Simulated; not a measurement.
# ZnH2O2 (model structure): what the settings do to the optical spectrum

How far do the settings move the optical read-outs of ZnH2O2 (model structure)? The cell was made here by substitution or stacking, whether or not such a phase is known.

Program: an electronic-structure code. Level of theory: DFT, PBE, plane-wave PAW, default files, scalar-relativistic, independent-particle optical response without local fields. Results are calculated unless marked as measured.

**1. Set-up**

The cell holds 5 atoms: 1 Zn, 2 O and 2 H. Cell: a = 3.220 Å, b = 3.222 Å, c = 31.510 Å, α = 90.0°, β = 90.0°, γ = 120.1°. All Mn replaced by Zn in a single layer of MnH2O2. Vacuum lies along c. The height across the vacuum is the one that the program set for its solve, not the one typed.

**2. Relaxation**

The structure was built or cut out here, so it is relaxed before any spectrum is computed.

This step: DFT, PBE, plane-wave PAW, default files, scalar-relativistic, relaxation.

File input.yaml:

```yaml
crystal:
  lattice:
    - [3.21985043, 0.0, 0.0]
    - [-1.61666552, 2.78706558, 0.0]
    - [0.0, 0.0, 20.04086868]
  atoms:
    - { symbol: Zn, position: [0.0, 0.0, 0.50009123] }
    - { symbol: O, position: [0.67354974, 0.3366134, 0.44908459] }
    - { symbol: O, position: [0.32186861, 0.67176714, 0.55248544] }
    - { symbol: H, position: [0.73522863, 0.40303933, 0.40381636] }
    - { symbol: H, position: [0.4177356, 0.76903388, 0.59618364] }
  periodic: [true, true, false]
kpoints:
  mp_grid: { grid: [10, 10, 1] }
scf:
  occupations: { method: fermi_dirac, width: 0.05 }
hamiltonian:
  xc: pbe
  pseudopotentials: { kind: paw }
output:
  forces: true
  stress: true
relax:
  f_tol: 0.02
  max_steps: 50
  cell: {}
```

On the command line:

```bash
$ dft run input.yaml --threads 4 --pin off --max-ram 8192MiB --backend cpu --events-out ev --progress --plain --runs-dir out
```

Numbers of over 12 decimals in the logs are rounded to 6 here.

Log:

```text
[...]
cell:  # Å, volume = 285.7419 Å³
    - [3.235725, 0.00368481, 0]
    - [-1.621447, 2.800670, 0]
    - [0, 0, 31.510415]
  atoms:
    - { symbol: Zn, position: [0.029706, 0.036134, 0.318216] }
    - { symbol: O, position: [0.696379, 0.369417, 0.285576] }
    - { symbol: O, position: [0.362998, 0.702784, 0.350854] }
    - { symbol: H, position: [0.696354, 0.369226, 0.254884] }
    - { symbol: H, position: [0.362946, 0.702893, 0.381546] }
[key lines of the parts left out:]
SCF converged after 7 iterations
Free energy (F): -4486.219451 eV
Fermi energy:    -2.747054 eV
P = ½ c Tr σ = 0.0322 N/m
```

Run time: 23 s. Hardware: 4 threads of Intel Xeon Platinum 8488C (Sapphire Rapids), shared host; peak memory 0.74 GiB.

With the open boundary the program solves in a cell lengthened to 31.5 Å along the normal; volumes below are of that cell.

Step by step:

| step | energy less that of the first step (eV) | largest force component (eV/Å) | volume (Å³) |
| --- | --- | --- | --- |
| 1 | 0.0000 | 2.1080 | 282.77 |
| 2 | -0.0943 | 0.4014 | 282.66 |
| 3 | -0.1080 | 0.7124 | 284.19 |
| 4 | -0.1271 | 0.1166 | 284.99 |
| 5 | -0.1268 | 0.0420 | 286.16 |
| 6 | -0.1274 | 0.0012 | 285.74 |
| 7* | -0.1301 | 0.0010 | 285.74 |

Relaxation steps marked * repeat the geometry before them on a plane-wave basis chosen anew for their cell, so energy and pressure can jump there.

| cell as run | before | after | change |
| --- | --- | --- | --- |
| a (Å) | 3.220 | 3.236 | +0.5 % |
| b (Å) | 3.222 | 3.236 | +0.4 % |
| γ (°) | 120.12 | 120.00 | -0.1 % |

The atoms that moved most (Å, along periodic axes as changes of fractional coordinates times the final cell, across vacuum about the mean position):

| atom | dx | dy | dz | length |
| --- | --- | --- | --- | --- |
| H5 | -0.070 | -0.185 | 0.075 | 0.212 |
| H4 | -0.071 | -0.095 | -0.061 | 0.133 |
| O3 | 0.083 | 0.087 | -0.017 | 0.121 |
| Zn1 | 0.038 | 0.101 | 0.005 | 0.108 |
| O2 | 0.021 | 0.092 | -0.001 | 0.094 |

Final coordinates:

```xyz
5
Lattice="3.2357 0.0037 0.0000 -1.6214 2.8007 0.0000 0.0000 0.0000 31.5104" Properties=species:S:1:pos:R:3
Zn    0.0375    0.1013   10.0271
O     1.6543    1.0372    8.9986
O     0.0350    1.9696   11.0555
H     1.6545    1.0366    8.0315
H     0.0347    1.9699   12.0227
```

The relaxation ends with a largest force component of 9.9e-4 eV/Å.

**3. Spectrum**

With the density converged, the vertical transitions are summed over the zone.

This step: DFT, PBE, plane-wave PAW, default files, scalar-relativistic, independent-particle optical response without local fields.

File input.yaml:

```yaml
crystal:
  lattice:
    - [3.2357251687, 0.0036848085, 0.0]
    - [-1.6214465929, 2.800669668, 0.0]
    - [0.0, 0.0, 31.5104147936]
  atoms:
    - { symbol: Zn, position: [0.0297058846, 0.0361343681, 0.3182155265] }
    - { symbol: O, position: [0.6963791556, 0.3694169686, 0.2855763907] }
    - { symbol: O, position: [0.3629975824, 0.7027835869, 0.3508537196] }
    - { symbol: H, position: [0.6963539279, 0.3692258123, 0.2548843846] }
    - { symbol: H, position: [0.3629460294, 0.7028930141, 0.3815459807] }
  periodic: [true, true, false]
kpoints:
  mp_grid: { grid: [9, 9, 1] }
scf:
  occupations: { method: fixed }
hamiltonian:
  xc: pbe
  pseudopotentials: { kind: paw }
output:
  optics:
    e_range: [0, 15]
    de: 0.05
    sigma: 0.1
    nscf_kmesh: { grid: [14, 14, 1] }
    bands: { spectra_wanted_up_to: 15 }
```

Log:

```text
[...]
Crystal: 5 atoms, lattice volume = 285.742 Å³
Basis set: ecut = 420 eV, 5685 PW (Γ)
Bands: 18, of which v1, the nominal top of the filled ones, is band 13 counted from 1 (12 counted from 0)
[...]
k-points: 41 of 81 (time reversal used)
[...]
SCF 1 converged in 11 iterations: F = -4486.219552 eV  dr2 = 6.66e-13
[...]
SCF converged after 11 iterations
Free energy (F): -4486.219552 eV
[...]
Fermi energy:    -4.004727 eV
[...]
(head of the table of spectra)
# eps_inf(xx yy zz) = 1.374998 1.375008 1.337431
# eps_inf_bands = all
# eps_inf_summed_bands(xx yy zz) = 1.342953 1.342962 1.311671
# eps_inf_completed(xx yy zz) = 1.374998 1.375008 1.337431
# k_sum = mesh_cells
# eps2_relative_error = 0.0013
# eps_inf_relative_error = 0.0056
# f_sum_n_eff(xx yy zz) = 8.550094 8.549693 10.580347 of n_electrons = 26.000000
# f_sum_n_eff_momentum_only(xx yy zz) = 8.244893 8.245141 10.162995
# n_bands = 66
# n_bands_set_by = photon_energy
# valid_up_to_ev = 20.395679
# evaluated_top_ev = 43.450000
# all_electron_strengths = true
# band_completion = completed
# lanczos_steps = 8
# wanted_up_to_ev = 15.000000
# change_inside_cells = 0.0006 (estimated)
```

The job ended after 62 s (4 threads; peak memory 2.1 GiB).

Read-outs, printed or worked out from the files:

| Quantity | Value |
| --- | --- |
| static polarisability along x | 0.9403 Å |
| onset (0.5 % absorbance, or the direct gap if higher) | 3.095 eV |
| strongest absorbance peak | 14.26 eV |
| peak absorbance | 10.87 % |
| least direct gap on the mesh | 2.364 eV |
| bands summed | 66 |
| spectra valid up to | 20.40 eV |
| program's estimate of the k-sum error in Im epsilon | 0.13 % |
| electrons in the f-sum | 8.550 |

The absorbance of the free sheet, E ∥ x or y has structure finer than the step of the table below, so its rows give means over 0.5 eV, whole bins alone (the curve runs from 0 to 15 eV). Peaks (eV: height): 9.25: 6.38, 11.15: 6.52, 14.25: 10.9.

Absorbance of the free sheet, E ∥ x or y against photon energy; means over each step:

photon energy (eV), absorbance of the free sheet, E ∥ x or y (%) and a bar:
```
      2.0        0.0 
      2.5        0.1 
      3.0        0.4 #
      3.5        1.9 ######
      4.0        1.6 #####
      4.5        1.2 ####
      5.0        1.2 ####
      5.5        1.4 #####
      6.0        1.9 ######
      6.5        2.6 #########
      7.0        2.5 ########
      7.5        3.3 ###########
      8.0        3.9 #############
      8.5        4.8 ################
      9.0        5.8 ###################
      9.5        6.1 ####################
     10.0        5.5 ##################
     10.5        5.3 ##################
     11.0        5.7 ###################
     11.5        5.5 ##################
     12.0        4.9 ################
     12.5        5.9 ####################
     13.0        6.0 ####################
     13.5        7.4 #########################
     14.0        8.9 #############################
     14.5        9.1 ##############################
```

**4. Line width, 0.03 eV**

The broadening is typed; it stands in for lifetimes and for the finite mesh, and it sets peak heights.

input.yaml: that of step 3 with these lines changed.

```diff
@@ -23,3 +23,3 @@
     de: 0.05
-    sigma: 0.1
+    sigma: 0.03
     nscf_kmesh: { grid: [14, 14, 1] }
```

Log:

```text
[...]
Crystal: 5 atoms, lattice volume = 285.742 Å³
Basis set: ecut = 420 eV, 5685 PW (Γ)
Bands: 18, of which v1, the nominal top of the filled ones, is band 13 counted from 1 (12 counted from 0)
[...]
k-points: 41 of 81 (time reversal used)
[...]
SCF 1 converged in 11 iterations: F = -4486.219552 eV  dr2 = 6.66e-13
[...]
SCF converged after 11 iterations
Free energy (F): -4486.219552 eV
[...]
Fermi energy:    -4.004727 eV
[...]
(head of the table of spectra)
# eps_inf(xx yy zz) = 1.375074 1.375085 1.337408
# eps_inf_bands = all
# eps_inf_summed_bands(xx yy zz) = 1.342129 1.342141 1.310805
# eps_inf_completed(xx yy zz) = 1.375074 1.375085 1.337408
# k_sum = mesh_cells
# eps2_relative_error = 0.0012
# eps_inf_relative_error = 0.0057
# f_sum_n_eff(xx yy zz) = 8.444299 8.444002 10.465391 of n_electrons = 26.000000
# f_sum_n_eff_momentum_only(xx yy zz) = 8.165396 8.165474 10.067282
# n_bands = 64
# n_bands_set_by = photon_energy
# valid_up_to_ev = 20.208351
# evaluated_top_ev = 42.950000
# all_electron_strengths = true
# band_completion = completed
# lanczos_steps = 8
# wanted_up_to_ev = 15.000000
# change_inside_cells = 0.0006 (estimated)
```

It took 62 s on 4 threads; peak memory 2 GiB.

Numbers from this step:

* static polarisability along x: 0.9405 Å
* onset (0.5 % absorbance, or the direct gap if higher): 3.110 eV
* peak absorbance: 12.41 %
* bands summed: 64
* spectra valid up to: 20.21 eV
* program's estimate of the k-sum error in Im epsilon: 0.12 %
* electrons in the f-sum: 8.444

The absorbance of the free sheet has structure finer than the step of the table below, so its rows give means over 0.25 eV, whole bins alone (the curve runs from 0 to 15 eV). Peaks (eV: height): base run 9.250: 6.38, 11.150: 6.52, 14.250: 10.9; line width, 0.03 eV 9.250: 6.50, 11.100: 7.10, 12.500: 6.63, 13.700: 10.3, 14.250: 12.3, 14.850: 10.2.

The runs together. The absorbance of the free sheet by photon energy; means over each step:

| photon energy (eV) | base run (%) | line width, 0.03 eV (%) |
| --- | --- | --- |
| 2.00 | 0 | 0 |
| 2.25 | 0.00489 | 0.00161 |
| 2.50 | 0.0800 | 0.0799 |
| 2.75 | 0.184 | 0.185 |
| 3.00 | 0.341 | 0.309 |
| 3.25 | 1.11 | 1.09 |
| 3.50 | 2.07 | 2.15 |
| 3.75 | 1.83 | 1.82 |
| 4.00 | 1.55 | 1.55 |
| 4.25 | 1.39 | 1.39 |
| 4.50 | 1.24 | 1.24 |
| 4.75 | 1.11 | 1.10 |
| 5.00 | 1.15 | 1.13 |
| 5.25 | 1.44 | 1.46 |
| 5.50 | 1.37 | 1.35 |
| 5.75 | 1.71 | 1.72 |
| 6.00 | 1.85 | 1.84 |
| 6.25 | 2.20 | 2.19 |
| 6.50 | 2.66 | 2.67 |
| 6.75 | 2.65 | 2.67 |
| 7.00 | 2.45 | 2.45 |
| 7.25 | 2.55 | 2.48 |
| 7.50 | 3.42 | 3.49 |
| 7.75 | 3.56 | 3.53 |
| 8.00 | 3.91 | 3.92 |
| 8.25 | 4.24 | 4.21 |
| 8.50 | 4.93 | 4.97 |
| 8.75 | 5.23 | 5.19 |
| 9.00 | 5.83 | 5.85 |
| 9.25 | 6.31 | 6.36 |
| 9.50 | 5.98 | 5.93 |
| 9.75 | 5.86 | 5.91 |
| 10.00 | 5.49 | 5.51 |
| 10.25 | 5.27 | 5.21 |
| 10.50 | 5.38 | 5.39 |
| 10.75 | 5.17 | 5.17 |
| 11.00 | 5.74 | 5.76 |
| 11.25 | 6.12 | 6.11 |
| 11.50 | 5.66 | 5.72 |
| 11.75 | 4.67 | 4.58 |
| 12.00 | 4.84 | 4.83 |
| 12.25 | 5.84 | 5.84 |
| 12.50 | 6.14 | 6.21 |
| 12.75 | 5.44 | 5.33 |
| 13.00 | 6.03 | 6.06 |
| 13.25 | 6.48 | 6.53 |
| 13.50 | 7.07 | 6.87 |
| 13.75 | 8.85 | 9.06 |
| 14.00 | 8.37 | 8.18 |
| 14.25 | 10.1 | 10.4 |
| 14.50 | 8.86 | 8.80 |
| 14.75 | 8.55 | 8.52 |

The static polarisability hardly moves (0.9403 to 0.9405 Å), the least direct gap stays at 2.36 eV and the onset goes from 3.09 to 3.11 eV, at about the same cost.

**5. Biaxial strain, x +6.0 %, y +6.0 %**

Deforming the cell changes overlaps and with them gaps and oscillator strengths.

input.yaml: that of step 4 with these lines changed.

```diff
@@ -2,4 +2,4 @@
   lattice:
-    - [3.2357251687, 0.0036848085, 0.0]
-    - [-1.6214465929, 2.800669668, 0.0]
+    - [3.4298686788, 0.003905897, 0.0]
+    - [-1.7187333885, 2.9687098481, 0.0]
     - [0.0, 0.0, 31.5104147936]
@@ -23,4 +23,4 @@
     de: 0.05
-    sigma: 0.03
-    nscf_kmesh: { grid: [14, 14, 1] }
+    sigma: 0.1
+    nscf_kmesh: { grid: [12, 12, 1] }
     bands: { spectra_wanted_up_to: 15 }
```

Log:

```text
[...]
Crystal: 5 atoms, lattice volume = 321.060 Å³
Basis set: ecut = 420 eV, 6273 PW (Γ)
Bands: 18, of which v1, the nominal top of the filled ones, is band 13 counted from 1 (12 counted from 0)
[...]
k-points: 41 of 81 (time reversal used)
[...]
SCF 1 converged in 11 iterations: F = -4486.024341 eV  dr2 = 3.28e-12
[...]
SCF converged after 11 iterations
Free energy (F): -4486.024341 eV
[...]
Fermi energy:    -4.522481 eV
[...]
(head of the table of spectra)
# eps_inf(xx yy zz) = 1.386876 1.386882 1.309417
# eps_inf_bands = all
# eps_inf_summed_bands(xx yy zz) = 1.355771 1.355775 1.284946
# eps_inf_completed(xx yy zz) = 1.386876 1.386882 1.309417
# k_sum = mesh_cells
# eps2_relative_error = 0.0018
# eps_inf_relative_error = 0.0058
# f_sum_n_eff(xx yy zz) = 8.135507 8.135336 10.289972 of n_electrons = 26.000000
# f_sum_n_eff_momentum_only(xx yy zz) = 8.007531 8.006752 10.011406
# n_bands = 68
# n_bands_set_by = photon_energy
# valid_up_to_ev = 20.205056
# evaluated_top_ev = 42.250000
# all_electron_strengths = true
# band_completion = completed
# lanczos_steps = 8
# wanted_up_to_ev = 15.000000
# change_inside_cells = 0.0007 (estimated)
```

It took 54 s on 4 threads; peak memory 1.9 GiB.

Read-outs, printed or worked out from the files:

| Property | Result |
| --- | --- |
| static polarisability along x | 0.9701 Å |
| onset (0.5 % absorbance, or the direct gap if higher) | 3.072 eV |
| strongest absorbance peak | 7.879 eV |
| peak absorbance | 8.374 % |
| least direct gap on the mesh | 2.568 eV |
| bands summed | 68 |
| program's estimate of the k-sum error in Im epsilon | 0.18 % |
| electrons in the f-sum | 8.136 |

The atoms keep their fractional positions in the strained cell; they aren't relaxed.

The absorbance of the free sheet has structure finer than the step of the table below, so its rows give means over 0.25 eV, whole bins alone (the curve runs from 0 to 15 eV). Peaks (eV: height): base run 9.250: 6.38, 11.150: 6.52, 14.250: 10.9; biaxial strain, x +6.0 %, y +6.0 % 7.900: 8.31, 10.300: 4.88, 11.000: 5.49, 12.450: 7.46, 13.350: 7.65, 13.750: 7.55.

The runs together. Absorbance of the free sheet against photon energy; means over each step:

| photon energy (eV) | base run (%) | biaxial strain, x +6.0 %, y +6.0 % (%) |
| --- | --- | --- |
| 2.00 | 0 | 0 |
| 2.25 | 0.00489 | 1.6e-5 |
| 2.50 | 0.0800 | 0.0180 |
| 2.75 | 0.184 | 0.161 |
| 3.00 | 0.341 | 0.399 |
| 3.25 | 1.11 | 1.74 |
| 3.50 | 2.07 | 2.05 |
| 3.75 | 1.83 | 2.28 |
| 4.00 | 1.55 | 2.14 |
| 4.25 | 1.39 | 1.88 |
| 4.50 | 1.24 | 1.68 |
| 4.75 | 1.11 | 1.59 |
| 5.00 | 1.15 | 1.58 |
| 5.25 | 1.44 | 1.76 |
| 5.50 | 1.37 | 1.90 |
| 5.75 | 1.71 | 2.39 |
| 6.00 | 1.85 | 2.53 |
| 6.25 | 2.20 | 2.60 |
| 6.50 | 2.66 | 3.03 |
| 6.75 | 2.65 | 3.61 |
| 7.00 | 2.45 | 3.53 |
| 7.25 | 2.55 | 3.64 |
| 7.50 | 3.42 | 4.24 |
| 7.75 | 3.56 | 6.72 |
| 8.00 | 3.91 | 6.87 |
| 8.25 | 4.24 | 5.04 |
| 8.50 | 4.93 | 4.60 |
| 8.75 | 5.23 | 4.48 |
| 9.00 | 5.83 | 4.35 |
| 9.25 | 6.31 | 3.99 |
| 9.50 | 5.98 | 4.18 |
| 9.75 | 5.86 | 4.24 |
| 10.00 | 5.49 | 4.13 |
| 10.25 | 5.27 | 4.64 |
| 10.50 | 5.38 | 4.20 |
| 10.75 | 5.17 | 4.16 |
| 11.00 | 5.74 | 5.26 |
| 11.25 | 6.12 | 4.41 |
| 11.50 | 5.66 | 4.08 |
| 11.75 | 4.67 | 4.89 |
| 12.00 | 4.84 | 6.10 |
| 12.25 | 5.84 | 6.59 |
| 12.50 | 6.14 | 7.10 |
| 12.75 | 5.44 | 5.57 |
| 13.00 | 6.03 | 6.53 |
| 13.25 | 6.48 | 7.43 |
| 13.50 | 7.07 | 6.50 |
| 13.75 | 8.85 | 7.05 |
| 14.00 | 8.37 | 6.04 |
| 14.25 | 10.1 | 5.88 |
| 14.50 | 8.86 | 5.75 |
| 14.75 | 8.55 | 4.66 |

The static polarisability goes from 0.940 to 0.970 Å, the least direct gap goes from 2.36 to 2.57 eV and the onset goes from 3.09 to 3.07 eV, at about the same cost.

**6. One more variant**

In this try the input is made faulty on purpose, to show what that does.

input.yaml: that of step 5 with these lines changed.

```diff
@@ -2,4 +2,4 @@
   lattice:
-    - [3.4298686788, 0.003905897, 0.0]
-    - [-1.7187333885, 2.9687098481, 0.0]
+    - [3.2357251687, 0.0036848085, 0.0]
+    - [-1.6214465929, 2.800669668, 0.0]
     - [0.0, 0.0, 31.5104147936]
@@ -15,3 +15,5 @@
 scf:
-  occupations: { method: fixed }
+  occupations: { method: fermi_dirac, width: 0.3 }
+  n_extra_bands: 0
+  max_iter: 100
 hamiltonian:
@@ -24,3 +26,3 @@
     sigma: 0.1
-    nscf_kmesh: { grid: [12, 12, 1] }
+    nscf_kmesh: { grid: [14, 14, 1] }
     bands: { spectra_wanted_up_to: 15 }
```

Log:

```text
Error: inconsistent input (scf.n_extra_bands, scf.occupations.method): n_bands = 13 leaves no empty band above the 13 bands per channel that the deck's 26 electrons occupy, and the occupations search for the Fermi level (a smearing at a finite width, or tetrahedra): a level found among occupied bands alone can fill a metal as an insulator; raise scf.n_extra_bands until at least 14 bands are solved (omitted, it auto-derives to 22) (see scf.n_extra_bands in the input reference)
```

The job ended after 0.05 s (4 threads; peak memory 0.099 GiB).

The run ended with an error.

The program's message: “Error: inconsistent input (scf.n_extra_bands, scf.occupations.method): n_bands = 13 leaves no empty band above the 13 bands per channel that the deck's 26 electrons occupy, and the occupations search …”

The change that led to it: scf.n_extra_bands = 0 and scf.occupations = {"method": "fermi_dirac", "width": 0.3}.

The cure is to go back to the base run's input.

(Continued in part 2 of 2.)

[Logs are printed without paths, hosts, clocks, repeated set-up lines and the standing remarks that a program may print on its own settings, such as how far it seeks lower states.]

[Hosts, paths, dates, database ids (printed as entryN), source tags and the programs' standing remarks are cut or masked in the printed files.]
